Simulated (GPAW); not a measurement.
# How HfS2 absorbs and reflects light

Aim: the dielectric function of HfS2, and the optical constants that follow from it.

Calculated with GPAW 26.7.0; DFT, PBE, plane-wave PAW (GPAW data sets), scalar-relativistic, RPA, optical limit.

**1. Starting point**

Symmetry: P-3m1, No. 164, trigonal system. Conventional cell: a = 3.640 Å, b = 3.640 Å, c = 6.056 Å, α = 90.00°, β = 90.00°, γ = 120.00°. Nearest to Hf lie 6 S at 2.54 Å. Nearest to S lie 3 Hf at 2.54 Å. Farther neighbours and most contacts between anions are not listed.

As a file:

```xyz
3
Lattice="3.6397 0.0000 0.0000 -1.8198 3.1520 0.0000 0.0000 0.0000 6.0556" Properties=species:S:1:pos:R:3 pbc="T T T"
Hf    0.0000    0.0000    0.0000
S     0.0000    2.1014    1.4294
S     1.8198    1.0507    4.6262
```

**2. Bands for the response**

The response needs many more empty bands than the density does.

This step: DFT, PBE, plane-wave PAW (GPAW data sets), scalar-relativistic, bands at fixed density (GPAW 26.7.0).

nscf.py reads:

```python
from ase.dft.bandgap import bandgap
from gpaw import GPAW, FermiDirac

calc = GPAW('gs.gpw').fixed_density(kpts={'size': (12, 12, 5), 'gamma': True}, nbands=69, convergence={'bands': 63},
                                    occupations=FermiDirac(0.001), txt='nscf.txt')
print('gap (eV)', bandgap(calc, output=None)[0])
print('direct gap (eV)', bandgap(calc, direct=True, output=None)[0])
print('top band over the Fermi level (eV)', min(calc.get_eigenvalues(kpt=k)[62] for k in range(len(calc.get_ibz_k_points()))) - calc.get_fermi_level())
calc.write('full.gpw', mode='all')
```

Command:

```sh
$ OMP_NUM_THREADS=1 python nscf.py
```

Numbers of over 12 decimals in the logs are rounded to 6 here.

Log:

```text
Diagonalizing LCAO Hamiltonian
Converting LCAO to pw mode
convergence criteria:
- Maximum integral of absolute [eigenst]ate change: 4e-08 eV^2 / valence electron
maximum number of iterations: 150

SCF iterations
|iter     |      energy | eigst |  dens |
|iter:   1||             | +3.80 |       |
|iter:   2||             | +2.57 |       |
|iter:   3||             | +1.38 |       |
|iter:   4||             | +0.24 |       |
|iter:   5||             | -0.57 |       |
|iter:   6||             | -1.23 |       |
|iter:   7||             | -1.84 |       |
|iter:   8||             | -2.44 |       |
|iter:   9||             | -3.01 |       |
|iter:  10||             | -3.66 |       |
|iter:  11||             | -4.28 |       |
|iter:  12||             | -4.76 |       |
|iter:  13||             | -5.17 |       |
|iter:  14||             | -5.53 |       |
|iter:  15||             | -5.90 |       |
|iter:  16||             | -6.26 |       |
|iter:  17||             | -6.61 |       |
|iter:  18||             | -6.95 |       |
|iter:  19||             | -7.23 |       |
|iter:  20||             | -7.54c|       |
SCF steps: 20
  __  _  _
 | _ |_)|_||  |
 |__||  | ||/\| - 26.7.0

Versions:
  Python: 3.12.14
  ASE:    3.29.0
  Numpy:  2.5.5
  Scipy:  1.18.1
  Libxc:  7.0.0

Input parameters:
  mode=PW(ecut=500.0),
  convergence={'bands': 63},
  gpts=array([20, 20, 32]),
  kpts=MonkhorstPack(size=(12, 12, 5), gamma=True),
  maxiter=150,
  nbands=69,
  occupations=Occupations(name='fermi-dirac', width=0.001, fixmagmom=False),
  parallel={},
  xc=XC(name='PBE')

--- standard output ---
gap (eV) 1.219584
direct gap (eV) 1.924790
top band over the Fermi level (eV) 38.484977
```

The job ended after 4.4 min (1 thread of Arm Neoverse V1, shared host; peak memory 0.33 GiB).

Read-outs, printed or worked out from the files:

```
gap on the k-mesh      : 1.220 eV
direct gap on the mesh : 1.925 eV
```

**3. Dielectric function, RPA**

Transitions between filled and empty bands, summed over the zone, give the optical response, so mesh, band count and broadening shape it.

The induced potential is part of this response.

This step: DFT, PBE, plane-wave PAW (GPAW data sets), scalar-relativistic, RPA, optical limit (GPAW 26.7.0).

df.py reads:

```python
from gpaw.response.df import DielectricFunction

df = DielectricFunction('full.gpw', frequencies={'type': 'nonlinear', 'domega0': 0.03, 'omega2': 8},
                        ecut=50,
                        eta=0.15,
                        nbands=63,
                        txt='df.txt')
for direction in ['x', 'z']:
    df.get_dielectric_function(xc='RPA', direction=direction, filename=f'df_{direction}.csv')
```

Command:

```sh
$ OMP_NUM_THREADS=1 python df.py
```

Log:

```text
Using integrator: PointIntegrator
NonLinearFrequencyDescriptor(from 0.000 to 105.287 eV, 545 points)
Nonperiodic BCs:  [False False False]
Using integrator: PointIntegrator
NonLinearFrequencyDescriptor(from 0.000 to 105.287 eV, 545 points)
Nonperiodic BCs:  [False False False]

Calculating chi0 body with:
    Ground state adapter containing:
    Number of spins: 1
    Number of kpoints: 720
    Number of irreducible kpoints: 81
    Number of completely occupied states: 12
    Number of partially occupied states: 12

    Linear response parametrization:
    q_c: [0.0, 0.0, 0.0]
    Number of frequency points: 545
    Planewave cutoff: 50.0
    Number of bands: 63
    Number of planewaves: 55
    Broadening (eta): 0.15

Integrating chi0 body.

Symmetries of q_c:
    Direct symmetries (Uq -> q): 12
    Indirect symmetries (TUq -> q): 0
In total 12 allowed symmetries.

81 groups of equivalent kpoints. 88.75% reduction.

Integral kind: spectral function

Calculating chi0 optical extensions with:
    Ground state adapter containing:
    Number of spins: 1
    Number of kpoints: 720
    Number of irreducible kpoints: 81
    Number of completely occupied states: 12
    Number of partially occupied states: 12

    Linear response parametrization:
    Number of frequency points: 545
    Planewave cutoff: 50.0
    Number of bands: 63
    Number of planewaves: 55
    Broadening (eta): 0.15
Integrating chi0 head and wings.

Symmetries of q_c:
    Direct symmetries (Uq -> q): 12
    Indirect symmetries (TUq -> q): 0
In total 12 allowed symmetries.

81 groups of equivalent kpoints. 88.75% reduction.

Integral kind: spectral function wings
```

Run time: 25 s. Hardware: 1 thread; peak memory 0.31 GiB.

This step gave:

- electronic dielectric constant ε∞, mean over x, y and z (by symmetry where fewer were run): 7.075
- main peak of Im epsilon, first axis: 2.589 eV

Values under the direct gap are tails of Lorentzian lines. Im ε against photon energy; read off at these points:

```csv
photon energy (eV),E ∥ x,E ∥ z
0.00,0,0
0.50,0.102,0.0195
1.00,0.258,0.0485
1.50,0.643,0.124
2.00,3.22,0.716
2.50,12.6,1.40
2.59,13.7,1.25
3.00,9.80,1.30
3.50,4.42,0.960
4.00,3.29,1.36
4.50,3.64,0.895
5.00,4.28,1.20
5.50,6.86,1.70
6.00,7.22,1.86
6.33,8.06,1.68
6.50,7.76,1.74
7.00,6.93,2.08
7.50,5.18,2.74
8.00,4.24,3.52
8.50,3.99,3.71
9.00,3.49,3.82
9.50,3.30,4.45
9.89,3.19,5.53
10.00,3.08,5.15
10.50,2.24,4.16
11.00,1.53,3.83
11.50,1.20,2.87
12.00,1.25,2.06
12.50,1.30,1.67
13.00,1.31,1.72
13.50,1.40,1.68
```

The Re ε by photon energy:

```csv
photon energy (eV),E ∥ x,E ∥ z
0.0,8.60,4.02
0.5,8.77,4.05
1.0,9.33,4.16
1.5,10.7,4.41
2.0,13.9,4.88
2.5,11.3,4.01
3.0,4.37,4.03
3.5,0.384,3.72
4.0,3.57,3.68
4.5,5.08,3.82
5.0,5.65,4.12
5.5,5.07,3.98
6.0,3.72,3.66
6.5,1.13,4.04
7.0,0.0405,4.09
7.5,-0.828,4.39
8.0,-0.428,3.79
8.5,-0.568,3.20
9.0,-0.886,3.12
9.5,-0.684,2.90
10.0,-1.10,0.934
10.5,-1.29,0.651
11.0,-1.17,-0.320
11.5,-0.560,-0.601
12.0,-0.241,-0.483
12.5,-0.0662,0.0552
13.0,0.0690,0.291
13.5,0.0371,0.595
```

Values under the direct gap are tails of Lorentzian lines. Im ε, E ∥ x against photon energy; read off at these points:

```csv
photon energy (eV),without local fields,with local fields
0.000,0,0
0.250,0.0572,0.0486
0.500,0.121,0.102
0.750,0.199,0.168
1.000,0.307,0.258
1.250,0.474,0.396
1.500,0.779,0.643
1.750,1.51,1.22
2.000,4.09,3.22
2.250,9.52,7.43
2.500,15.5,12.6
2.547,16.0,13.4
2.585,16.0,13.7
2.750,12.3,11.0
3.000,10.9,9.80
3.250,8.92,9.30
3.500,4.24,4.42
3.750,3.19,3.11
4.000,3.50,3.29
4.250,3.37,3.16
4.500,4.01,3.64
4.750,4.58,4.11
5.000,4.96,4.28
5.250,6.59,5.58
5.500,8.06,6.86
5.750,8.08,7.00
6.000,8.18,7.22
6.250,8.81,8.01
6.334,8.71,8.06
6.500,8.14,7.76
6.750,7.14,6.80
7.000,7.08,6.93
7.250,5.96,6.07
7.500,5.15,5.18
7.750,4.64,4.55
8.000,4.40,4.24
8.250,4.38,4.19
8.500,4.25,3.99
8.750,4.11,3.86
9.000,3.73,3.49
9.250,3.50,3.20
9.500,3.71,3.30
9.750,3.64,3.22
10.000,3.52,3.08
10.250,3.12,2.74
10.500,2.66,2.24
10.750,2.40,2.00
11.000,1.94,1.53
11.250,1.84,1.34
11.500,1.79,1.20
11.750,1.91,1.23
12.000,2.00,1.25
12.250,2.03,1.21
12.500,2.04,1.30
12.750,1.97,1.23
13.000,2.02,1.31
13.250,2.08,1.38
13.500,1.91,1.40
13.750,1.82,1.36
```

The reflectivity at normal incidence has structure finer than the step of the table below, so its rows give means over 0.5 eV, whole bins alone (the curve runs from 0 to 14.0 eV). Peaks (eV: height): E ∥ x 2.59: 41.8, 3.26: 40.0, 7.21: 37.8, 10.95: 41.2; E ∥ z 2.17: 14.6, 9.96: 28.1, 11.33: 30.6.

Table of reflectivity at normal incidence by photon energy; means over each step:

```csv
photon energy (eV),E ∥ x (%),E ∥ z (%)
0.5,24.5,11.3
1.0,25.7,11.7
1.5,28.4,12.6
2.0,34.1,14.3
2.5,40.2,13.0
3.0,37.1,12.4
3.5,27.8,11.1
4.0,17.1,11.2
4.5,20.3,11.2
5.0,23.4,12.9
5.5,28.9,13.5
6.0,30.8,13.1
6.5,34.6,13.7
7.0,35.8,14.8
7.5,35.9,17.2
8.0,32.2,18.9
8.5,31.9,18.9
9.0,32.4,19.4
9.5,30.8,22.2
10.0,34.6,27.0
10.5,38.5,25.7
11.0,39.4,29.2
11.5,30.6,29.6
12.0,22.5,26.7
12.5,18.4,18.6
13.0,16.0,15.2
13.5,16.8,12.9
```

Refractive index n and extinction k against photon energy:

```csv
photon energy (eV),"n, E ∥ x","k, E ∥ x","n, E ∥ z","k, E ∥ z"
0,2.93,0,2.00,0
1,3.05,0.0423,2.04,0.0119
2,3.76,0.428,2.21,0.162
3,2.75,1.78,2.03,0.319
4,2.05,0.801,1.95,0.349
5,2.52,0.848,2.05,0.294
6,2.43,1.48,1.97,0.471
7,1.87,1.86,2.08,0.500
8,1.39,1.53,2.12,0.831
9,1.16,1.50,2.01,0.952
10,1.04,1.48,1.76,1.47
11,0.614,1.24,1.33,1.44
12,0.718,0.869,0.904,1.14
13,0.830,0.788,1.01,0.853
```

From ε follow the optical constants at some laser and lamp lines:

```csv
wavelength (nm),n x,k x,R (%) x,1/α x,n z,k z,R (%) z,1/α z
1550,3.01,0.031,25.1,4.0 µm,2.03,0.009,11.5,14 µm
800,3.30,0.109,28.6,585 nm,2.11,0.033,12.7,1.9 µm
633,3.71,0.363,33.5,139 nm,2.21,0.140,14.4,360 nm
532,3.95,1.195,39.1,35 nm,2.14,0.337,14.2,126 nm
450,2.83,1.920,38.3,19 nm,2.03,0.286,12.3,125 nm
248,2.52,0.847,23.1,23 nm,2.05,0.293,12.7,67 nm
193,2.20,1.812,34.9,8.5 nm,2.04,0.419,13.3,37 nm
```

Below the direct gap, k and the depth come from the tails of the Lorentzian lines, not from transitions.

Rows near the edge hang on the gap, which this functional as a rule makes too small, and phonon-assisted absorption is left out.

**4. Outcome**

```json
{"electronic dielectric constant ε∞, mean over x, y and z (by symmetry where fewer were run) (RPA)": "7.07", "main peak of Im epsilon, first axis": "2.59 eV"}
```

In words: At this level (PBE, RPA) HfS2 has a mean ε∞ = 7.07 and n = 3.01 at 1550 nm (E ∥ x), and Im ε peaks at 2.6 eV (E ∥ x). On the mesh the gap is 1.22 eV and the least direct gap 1.92 eV, so on this mesh the band edges lie at different points. Local fields change the static value along x from 9.53 to 8.60 (-10 %). Distinct maxima of Im ε, read by a parabola through the highest points, lie at 2.59 eV (14), 3.12 eV (10) and 6.34 eV (8.1) for E ∥ x. The static values by axis are 8.60 (x), 4.02 (z). Excitons and phonon-assisted transitions are missing; PBE gaps are as a rule too small, which pulls the onset down and ε∞ up. Spin-orbit coupling is left out although heavy atoms are present. The sum runs over mesh points, so small or evenly spaced maxima can still be ripples of the mesh. In this version of GPAW the matrix elements of the optical limit are incomplete, which can lower ε − 1 by up to a tenth where first-row anions or d states rule, and shift it by more in d metals.

[Machine, clock and banner lines and Python warnings are left out of the logs.]

[Logs are printed without paths, hosts, clocks, repeated set-up lines and the standing remarks that a program may print on its own settings, such as how far it seeks lower states.]

[Hosts, paths, dates, database ids (printed as entryN), source tags and the programs' standing remarks are cut or masked in the printed files.]
